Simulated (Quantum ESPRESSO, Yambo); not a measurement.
# MoSe2 (P6_3/mmc): G0W0 with Yambo, start to end, part 3 of 3

Wanted: ground state, empty states, screening and self-energy for MoSe2 (P6_3/mmc).

Quantum ESPRESSO 7.5 and Yambo 5.3.0; PBE and many-body steps on it, plane waves. Known limits of the many-body steps: not at the basis limit; no spin-orbit coupling; coarse k mesh.

So far. Step 3 (Bands along the symmetry lines): The gap is 0.843 eV, as in the run before at this level. Step 4 (Empty states on the mesh, 3×3×1 mesh, 158 bands): On this mesh the gap is 1.184 eV. The earlier step found 0.843 eV, so this mesh misses an edge.

The database entry behind the starting cell has ideal inner coordinates that were not refined, so it need not match the best structure at ambient conditions.

### Step 6. Screening and self-energy, 3×3×1 mesh, 158 bands, screening to 95.2 eV

G0W0 replaces the xc potential by the self-energy, built once from these orbitals. Only a window of levels is corrected, while the sums run over the empty bands that the input names.

This step: G0W0 on PBE, plane waves, norm-conserving pseudopotentials.

Contents of gw1.in:

```
HF_and_locXC
gw0
dyson
ppa
em1d
rim_cut
RandQpts= 1000000
RandGvec= 1 RL
EXXRLvcs= 104 Ry
VXCRLvcs= 416 Ry
Chimod= "HARTREE"
% BndsRnXp
 1 | 158 |
%
NGsBlkXp= 7 Ry
% LongDrXp
 1 | 1 | 1 |
%
% GbndRnge
 1 | 158 |
%
DysSolver= "n"
ExtendOut
PPAPntXp= 27.21138 eV
% QPkrange
 1 | 1 | 61 | 64 |
 3 | 3 | 61 | 64 |
%
```

The run is started by

```bash
$ OMP_NUM_THREADS=2 mpirun -n 4 yambo -F gw1.in -J gw1 -C gw1 > gw1.log
```

The log of the run:

```text
 Yambo, version 5.3.0

 [02] CORE Variables Setup
 =========================

  [... cell, symmetries and grids as in the set-up ...]

  [02.05] Energies & Occupations
  ==============================

  [X] === General ===
  [X] Electronic Temperature                        :  0.000000  0.000000 [eV K]
  [X] Bosonic    Temperature                        :  0.000000  0.000000 [eV K]
  [X] Finite Temperature mode                       : no
  [X] El. density                                   :  0.10267E+25 [cm-3]
  [X] Fermi Level                                   :  13.56666 [eV]

  [X] === Gaps and Widths ===
  [X] Conduction Band Min                           :  1.183936 [eV]
  [X] Valence Band Max                              :  0.000000 [eV]
  [X] Filled Bands                                  :   62
  [X] Empty Bands                                   :   63  158
  [X] Direct Gap                                    :  1.441689 [eV]
  [X] Direct Gap localized at k                     :  3
  [X] Indirect Gap                                  :  1.183936 [eV]
  [X] Indirect Gap between kpts                     :  1  3
  [X] Last valence band width                       :  1.264848 [eV]
  [X] 1st conduction band width                     :  1.309470 [eV]

 [03] Transferred momenta grid and indexing
 ==========================================

 IBZ Q-points                                      :  3
 BZ  Q-points                                      :   9

 K/Q-points units:
 rlu = crystal or reduced units; cc = cartesian coordinates; iku = interal k-units

 Q [1]          [rlu]:  0.000000  0.000000  0.000000
 Q [2]          [rlu]: -0.83903E-17  0.33333       0.0000
 Q [3]          [rlu]:  0.333333  0.333333  0.000000

 [04] Coloumb potential Random Integration (RIM)
 ===============================================

  [04.01] RIM initialization
  ==========================

  * Diagonal components only detected *

  8 x (sBL volume)        :  0.270524 [a.u.]
  sBZ random points       :  1000000
  Points outside the sBZ  :   7981908
  RL volume               :  0.304340 [a.u.]
  Integrated volume       :  0.305030 [a.u.]

  [04.02] RIM integrals
  =====================

  Gamma point sphere radius             :  0.117315 [a.u.]
  Points outside the sphere             :   799865
  [Int_sBZ(q=0) 1/q^2]*(Vol_sBZ)^(-1/3) =:  7.613050
                                 should be <:  7.795600

  Summary of Coulomb integrals for non-metallic bands |Q|[au] RIM/Bare

  Q [1] 0.100000E-4 0.976583 * Q [2] 0.389222 1.110879
  Q [3] 0.674152 1.037922

 [05] Dipoles
 ============

  [05.01] Setup: observables and procedures
  =========================================

  [WARNING] [x,Vnl] slows the Dipoles computation. To neglect it rename the ns.kb_pp file

 [06] Dynamic Dielectric Matrix (PPA)
 ====================================

 [WR./gw1//ndb.pp]---------------------------------------------------------------
  Brillouin Zone Q/K grids (IBZ/BZ)                :   3   9   3   9
  RL vectors                                       :  17459 [WF]
  Coulomb cutoff potential                         : none
  Electronic Temperature                           :  0.000000 [K]
  Bosonic    Temperature                           :  0.000000 [K]
  PPA    diel. fun.  energies                      : Perdew, Burke & Ernzerhof(X)+Perdew, Burke & Ernzerhof(C)
  wavefunctions                                    : Perdew, Burke & Ernzerhof(X)+Perdew, Burke & Ernzerhof(C)
  Global Gauge                                     : length
  X matrix size                                    :  279
  X band range                                     :    1  158
  X e/h energy range                               : -1.000000 -1.000000 [eV]
  X Time ordering                                  : R
  X Hxc Kernel                                     : HARTREE
  X Drude frequency                                :  0.000000  0.000000
  X poles                                          :  100.0000 [o/o]
  RL vectors in the sum                            :  17459
  [r,Vnl] included                                 : yes
  Field direction                                  :  0.577350E-5  0.577350E-5  0.577350E-5
  BZ energy Double Grid                            : no
  BZ energy DbGd points                            : 0
  BZ Q point size factor                           : -1.000000
  X Optical Averaged directions                    : none

 [07] Local Exchange-Correlation + Non-Local Fock
 ================================================

 [VXC] Plane waves :  116841
 [EXS] Plane waves :  14605

 QP @ state[ 1 ] K range:  1  1
 QP @ state[ 1 ] b range:   61   64
 QP @ state[ 2 ] K range:  3  3
 QP @ state[ 2 ] b range:   61   64

 [xc] Functional : Perdew, Burke & Ernzerhof(X)+Perdew, Burke & Ernzerhof(C)
 [xc] LIBXC used to calculate xc functional
  PP Number of Atomic Species                      :  2
  NLCC RL compoments                               :  116841
  PP Number of Atomic Species                      :  2
  NLCC RL compoments                               :  116841

 [xc] E_xc :  -116.8913 [Ha]
      E_xc :  -233.7827 [Ry]

  Local XC kind (lXC) : Perdew, Burke & Ernzerhof(X)+Perdew, Burke & Ernzerhof(C)
  Non-Local XC kind (nlXC) : Hartree-Fock

  Corrections @ K [1] :  [eV]
 <61|nlXC|61> = -16.92666 -0.64150E-17 <61|lXC|61> = -14.86144 -0.18882E-15
 <62|nlXC|62> = -17.34485  0.84139E-17 <62|lXC|62> = -16.90853  0.37763E-15
 <63|nlXC|63> = -11.96661 -0.28927E-17 <63|lXC|63> = -16.45466  0.28323E-15
 <64|nlXC|64> = -11.96658 -0.59177E-17 <64|lXC|64> = -16.45464  0.37763E-15

  Corrections @ K [3] :  [eV]
 <61|nlXC|61> = -16.93107  0.26146E-17 <61|lXC|61> = -16.11876  0.94408E-16
 <62|nlXC|62> = -17.41808  0.68539E-17 <62|lXC|62> = -16.69631  0.18882E-15
 <63|nlXC|63> = -12.82701 -0.66048E-17 <63|lXC|63> = -17.61151 -0.16959E-24
 <64|nlXC|64> = -12.82701 -0.24282E-17 <64|lXC|64> = -17.61151  0.94408E-16

  [07.01] Hartree-Fock occupations report
  =======================================

  [Hartree-Fock] === General ===
  [Hartree-Fock] Electronic Temperature             :  0.000000  0.000000 [eV K]
  [Hartree-Fock] Bosonic    Temperature             :  0.000000  0.000000 [eV K]
  [Hartree-Fock] Finite Temperature mode            : no
  [Hartree-Fock] El. density                        :  0.10267E+25 [cm-3]
  [Hartree-Fock] Fermi Level                        :  13.56666 [eV]

  [Hartree-Fock] === Gaps and Widths ===
  [Hartree-Fock] Conduction Band Min                :  1.293333 [eV]
  [Hartree-Fock] Valence Band Max                   : -0.436313 [eV]
  [Hartree-Fock] Filled Bands                       :   62
  [Hartree-Fock] Empty Bands                        :   63  158
  [Hartree-Fock] Direct Gap                         :  2.558181 [eV]
  [Hartree-Fock] Direct Gap localized at k          :  2
  [Hartree-Fock] Indirect Gap                       :  1.729646 [eV]
  [Hartree-Fock] Indirect Gap between kpts          :  1  2
  [Hartree-Fock] Last valence band width            :  0.828535 [eV]
  [Hartree-Fock] 1st conduction band width          :  5.688128 [eV]

 [08] Dyson equation: Newton solver
 ==================================

  [08.01] G0W0 (W PPA)
  ====================

  [  GW  ] Bands range     :    1  158
  [GW/PPA] G damping       :  0.100000 [eV]

  QP @ state[ 1 ] K range:  1  1
  QP @ state[ 1 ] b range:   61   64
  QP @ state[ 2 ] K range:  3  3
  QP @ state[ 2 ] b range:   61   64

   Sc/G bands                                       :    1  158
   Sc/G damping                                     :  0.100000 ev
   Sc bands terminator                              : no
   Sx RL components                                 :  14605

   QP @ state[ 1 ] K range                          :  1  1
   QP @ state[ 1 ] b range                          :   61   64
   QP @ state[ 2 ] K range                          :  3  3
   QP @ state[ 2 ] b range                          :   61   64
   GF energies kind                                 : Perdew, Burke & Ernzerhof(X)+Perdew, Burke & Ernzerhof(C)
   GF WF`s kind                                     : Perdew, Burke & Ernzerhof(X)+Perdew, Burke & Ernzerhof(C)
   Xs energies kind                                 : Perdew, Burke & Ernzerhof(X)+Perdew, Burke & Ernzerhof(C)
   Xs WF`s kind                                     : Perdew, Burke & Ernzerhof(X)+Perdew, Burke & Ernzerhof(C)

 [11] Game Over & Game summary
```

This step gave:

- G0W0 gap on the points computed: 1.734 eV
- starting gap on the mesh: 1.184 eV
- k of the valence top: 0, 0, 0
- k of the conduction bottom: 0.3333, 0.3333, 0
- least direct G0W0 gap on the computed points: 1.990 eV
- Z at the valence top: 0.7831
- Z at the conduction bottom: 0.7759

The gap on the mesh goes from 1.18 eV to 1.73 eV, a correction of +0.55 eV. The start differs from the 0.84 eV found before because the two sample other k points.

Limits: finite bands, cutoff and mesh; no spin-orbit coupling; coarse k mesh. v1 is the top filled band, c1 the lowest empty one. The levels before and after the correction (eV, zero at the valence-band top of each column):

```tsv
	conduction bottom	valence top
Kohn-Sham	1.18	0.00
G0W0	1.73	0.00
```

```tsv
	level	energy (eV)
Kohn-Sham	Γ v2	-0.758
Kohn-Sham	Γ v1	0.000
Kohn-Sham	Γ c1-c2	2.493
Kohn-Sham	(0.333 0.333 0) v2	-0.469
Kohn-Sham	(0.333 0.333 0) v1	-0.258
Kohn-Sham	(0.333 0.333 0) c1-c2	1.184
G0W0	Γ v2	-1.159
G0W0	Γ v1	0.000
G0W0	Γ c1-c2	2.947
G0W0	(0.333 0.333 0) v2	-0.531
G0W0	(0.333 0.333 0) v1	-0.256
G0W0	(0.333 0.333 0) c1-c2	1.734
```

### Step 7. Where the time went

Times are wall times on the hardware named with each run, good to a factor of about two.

```tsv
step	time	memory (GiB)
ground state	70 s	1.7
bands along the symmetry lines	63 s	1.5
empty states on the mesh	18 s	1.1
```

### Step 8. Summary of results

| Item | Value |
| --- | --- |
| PBE gap | 0.84 eV, indirect |
| G0W0 gap on the mesh | 1.73 eV |
| G0W0 gap over the zone (rigid shift) | 1.39 eV |
| GW settings | 3×3×1 mesh, 158 bands, screening to 95.2 eV, Godby-Needs plasmon pole |
| known limits | not at the basis limit; no spin-orbit coupling; coarse k mesh |

In words: G0W0 moves the gap on the mesh from 1.18 eV to 1.73 eV (+0.55 eV), with Z of 0.78 and 0.78 at the edges. The mesh misses the band edges by 0.34 eV in all; a rigid shift gives 1.39 eV for the zone. Only 2 of the mesh's irreducible points were corrected, so a valley elsewhere could overtake. Bands and cutoff are finite, so the gap is not at the basis limit. The miss can reach some tenths of an eV and take either sign; the mesh is an error of its own. In the G0W0 run levels were corrected at 2 k points alone, so a gap called «on the mesh» is the least over those, and an edge elsewhere would be missed. A denser mesh or path gives a starting gap of 0.84 eV: the GW mesh misses a band edge, so its gaps are not the fundamental one. The 3×3×1 mesh is coarse for this cell, which bears on the long-range parts of exchange and screening. The many-body steps are scalar-relativistic: spin-orbit coupling is not in them.

[Paths, hosts, dates, memory and timing lines, banners, echoed tables and standing remarks are left out of the program output.]

[Logs are printed without paths, hosts, clocks, repeated set-up lines and the standing remarks that a program may print on its own settings, such as how far it seeks lower states.]

[Runs of the session that timed out or met a known fault of the program may be left out.]

[Hosts, paths, dates, database ids (printed as entryN), source tags and the programs' standing remarks are cut or masked in the printed files.]
